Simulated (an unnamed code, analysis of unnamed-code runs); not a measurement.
# Hyperfine coupling of the V_K centre in CaF2 (PBE0 with 0.1 exact exchange), part 2 of 2

Subject: V_K centre in CaF2. Wanted: its hyperfine coupling, in one set-up (PBE0 with 0.1 exact exchange, 24-site cell, PBE lattice, 420 eV, k: the zone centre alone, relaxed with the hybrid). The model is a cell of 24 host atoms. The isotropic coupling follows from the spin density at the nucleus, the nuclear g-factor and the total spin. Exact exchange opens the gap, stiffens bonds and lessens the self-interaction error, at many times the cost.

unnamed code; PBE0 with 0.1 exact exchange, 24-site cell, PBE lattice, 420 eV, k: the zone centre alone, relaxed with the hybrid.

So far: The starting structure; Relaxation, charge +1.

In doubt: the hybrid run may have settled on a false gap or state (step 2), so the values of those runs are not to be relied on.

**2. Relaxation, charge +1 (continued)**

Level of this step: plane-wave PAW DFT, PBE0 form with 0.1 exact exchange; relaxation of all atoms of a defect supercell (unnamed code).

Step by step:

| step | energy less that of the first step (eV) | largest force component (eV/Å) |
| --- | --- | --- |
| 1 | 0.0000 | 2.2679 |
| 2 | -0.5738 | 0.4501 |
| 3 | -0.5828 | 0.5255 |
| 4 | -0.6733 | 0.3231 |
| 5 | -0.7844 | 0.2148 |
| 6 | -0.8503 | 0.0762 |
| 7 | -0.8552 | 0.0024 |
| 8 | -0.8552 | 0.0027 |

The run keeps the 8 symmetry operations that it works with, so distortions that break them were not tested.

The atoms that moved most (Å):

| atom | dx | dy | dz | length |
| --- | --- | --- | --- | --- |
| F3 | 0.000 | 0.000 | 0.390 | 0.390 |
| F5 | 0.000 | 0.000 | -0.390 | 0.390 |

Neighbours of the ideal centre at the end:

| atom | distance (Å) |
| --- | --- |
| F5 | 1.377 |
| F3 | 1.377 |
| Ca16 | 1.949 |
| Ca10 | 1.949 |
| F9 | 3.081 |
| F15 | 3.081 |
| F12 | 3.081 |
| F18 | 3.081 |
| F17 | 3.081 |
| F11 | 3.081 |
| F14 | 3.081 |
| F8 | 3.081 |

Among the bonds that opened: F3–F5 1.97 to 2.75 Å.

This step gave:

* free energy: -27523.8454 eV
* total moment: 1 μB
* integral of the absolute spin density: 1.155 μB
* spin contamination: 0.001359

The relaxation ends 36 meV an atom lower, with a largest force component of 0.0027 eV/Å.

**3. Contact spin densities**

The relaxed structure is kept, and the final numbers are taken at the final level and k-points.

This step: plane-wave PAW DFT, PBE0 form with 0.1 exact exchange; single point of a defect supercell.

The input, point/input.yaml:

```yaml
crystal:
  lattice:
    - [0.0, 5.51043522, 5.51043522]
    - [5.51043522, 0.0, 5.51043522]
    - [5.51043522, 5.51043522, 0.0]
  atoms:
    - { symbol: Ca, position: [5.6158e-05, 5.6158e-05, 3.5594e-05] }
    - { symbol: F, position: [0.125056391, 0.125056391, 0.124943609] }
    - { symbol: F, position: [0.374913621, 0.374913621, 0.375086379] }
    - { symbol: Ca, position: [5.6158e-05, 5.6158e-05, 0.499852091] }
    - { symbol: F, position: [0.125086379, 0.125086379, 0.624913621] }
    - { symbol: F, position: [0.374943609, 0.374943609, 0.875056391] }
    - { symbol: Ca, position: [2.6728e-05, 0.499973272, 0.0] }
    - { symbol: F, position: [0.124975966, 0.625020655, 0.124980902] }
    - { symbol: F, position: [0.375024034, 0.874979345, 0.374977523] }
    - { symbol: Ca, position: [-0.000109144, 0.500109144, 0.5] }
    - { symbol: F, position: [0.124975966, 0.625020655, 0.625022477] }
    - { symbol: F, position: [0.375024034, 0.874979345, 0.875019098] }
    - { symbol: Ca, position: [0.499973272, 2.6728e-05, 0.0] }
    - { symbol: F, position: [0.625020655, 0.124975966, 0.124980902] }
    - { symbol: F, position: [0.874979345, 0.375024034, 0.374977523] }
    - { symbol: Ca, position: [0.500109144, -0.000109144, 0.5] }
    - { symbol: F, position: [0.625020655, 0.124975966, 0.625022477] }
    - { symbol: F, position: [0.874979345, 0.375024034, 0.875019098] }
    - { symbol: Ca, position: [0.499943842, 0.499943842, -3.5594e-05] }
    - { symbol: F, position: [0.624926948, 0.624926948, 0.125073052] }
    - { symbol: F, position: [0.875055144, 0.875055144, 0.374944856] }
    - { symbol: Ca, position: [0.499943842, 0.499943842, 0.500147909] }
    - { symbol: F, position: [0.624944856, 0.624944856, 0.625055144] }
    - { symbol: F, position: [0.875073052, 0.875073052, 0.874926948] }
total_charge: 1
basis:
  ecutwfc: 420
  xc_grid: 2
hamiltonian:
  xc: { preset: pbe0, exx: 0.1 }
kpoints:
  mp_grid: { grid: [1, 1, 1] }
magnetization:
  spin_polarized: true
  initial_magnetization: 1
  spin_locking: { lock_magnetization: hard }
scf:
  occupations: { method: fermi_dirac, width: 0.01 }
  max_iter: 120
output:
  forces: true
  efg: {}
  eigenvalues: true
checkpoint:
  read: "../relax.run"
```

Command:

```sh
$ dft run input.yaml --threads 2 --pin off --max-ram 3768MiB --backend cpu --events-out ev --progress --plain --runs-dir out
```

Numbers of over 12 decimals in the logs are rounded to 6 here.

The program printed:

```text
[...]
Crystal: 24 atoms, lattice volume = 334.648 Å³
Basis set: ecut = 420 eV, 6567 PW (Γ), exchange–correlation on 108×108×108 points (8 copies of the dense FFT grid, shifted against one another)
Bands: 120, of which v1, the nominal top of the filled ones, is band 96 counted from 1 (95 counted from 0)
Symmetry: 8 space group operations
[...]
k-points: 1
[...]
Stability of the state it starts from, as read at its close in the collinear treatment: not read, because the functional holds exact exchange (a hybrid, or Hartree-Fock), whose exchange loop this test does not read (fock_operator); its run was given moments
[...]
Frozen-core exchange: fock
[...]
atom   5  F  V_zz =    +3.800708   η = 0.0005   by run symmetry: allowed
[...]
atom   8  F  V_zz =    +3.757660   η = 0.0012   by run symmetry: allowed
[...]
atom   9  F  V_zz =    +3.757660   η = 0.0012   by run symmetry: allowed
[...]
atom  10  Ca V_zz =    -0.063742   η = 0.1011   by run symmetry: allowed
[...]
atom  11  F  V_zz =    +3.757660   η = 0.0012   by run symmetry: allowed
[...]
atom  12  F  V_zz =    +3.757660   η = 0.0012   by run symmetry: allowed
[...]
atom  14  F  V_zz =    +3.757660   η = 0.0012   by run symmetry: allowed
[...]
atom  15  F  V_zz =    +3.757660   η = 0.0012   by run symmetry: allowed
[...]
atom  16  Ca V_zz =    -0.063742   η = 0.1011   by run symmetry: allowed
[...]
--- Band table (eV) ---
[...]
[key lines of the parts left out:]
Magnetization: 1.0000 μB (96.0000 up, 95.0000 down)
Free energy (F): -27523.845422 eV
Fermi energy:    2.444501 (↑ 6.358613, ↓ 2.444487) eV
```

Wall time 27 s (2 threads of Arm Neoverse V2, shared host); peak memory 0.74 GiB.

Numbers from this step:

- free energy: -27523.8454 eV
- total moment: 1 μB
- integral of the absolute spin density: 1.155 μB
- spin contamination: 0.001359

The largest moments in the atoms' spheres: F5 0.07, F3 0.07, F20 0.07, F24 0.07, F17 0.07, F14 0.07 μB.

Contact couplings A = (2/3) μ0 ge μB gN μN ρs / (2S h), for each element's most abundant magnetic isotope:

| atom | isotope | distance from the centre (Å) | contact spin density (e/Å³) | A (MHz) |
| --- | --- | --- | --- | --- |
| F3 | 19F | 1.38 | 0.0360 | 22.4 |
| F5 | 19F | 1.38 | 0.0360 | 22.4 |
| F20 | 19F | 4.13 | 0.0358 | 22.3 |
| F24 | 19F | 4.13 | 0.0358 | 22.3 |
| F8 | 19F | 3.08 | 0.0355 | 22.1 |
| F9 | 19F | 3.08 | 0.0355 | 22.1 |
| F11 | 19F | 3.08 | 0.0355 | 22.1 |
| F12 | 19F | 3.08 | 0.0355 | 22.1 |
| F14 | 19F | 3.08 | 0.0355 | 22.1 |
| F15 | 19F | 3.08 | 0.0355 | 22.1 |

**4. What came out**

- 19F of the F2- molecule, contact part: 22.4 MHz
- integral of the absolute spin density: 1.16 μB
- time of the whole chain: 5 min on 2 threads

19F of the F2- molecule, contact part: computed 22.4 MHz, measured 748.3 MHz; 725.8 MHz (97 %) below the measurement. The spin is not held on one site here (at most 0.07 μB on an atom), so the state computed is not the localised centre that was measured. Only the isotropic (Fermi contact) part is computed, with core polarisation; no vibrational averaging. Limits: the zone centre alone is a coarse sampling for this cell; the periodic copies of the defect are only 7.8 Å apart.

[Logs are printed without paths, hosts, clocks, repeated set-up lines and the standing remarks that a program may print on its own settings, such as how far it seeks lower states.]

[Hosts, paths, dates, database ids (printed as entryN), source tags and the programs' standing remarks are cut or masked in the printed files.]

[For some hosts the program warned that the k-mesh of the response run may be too coarse for force constants and the static dielectric constant; such warnings are not shown here.]
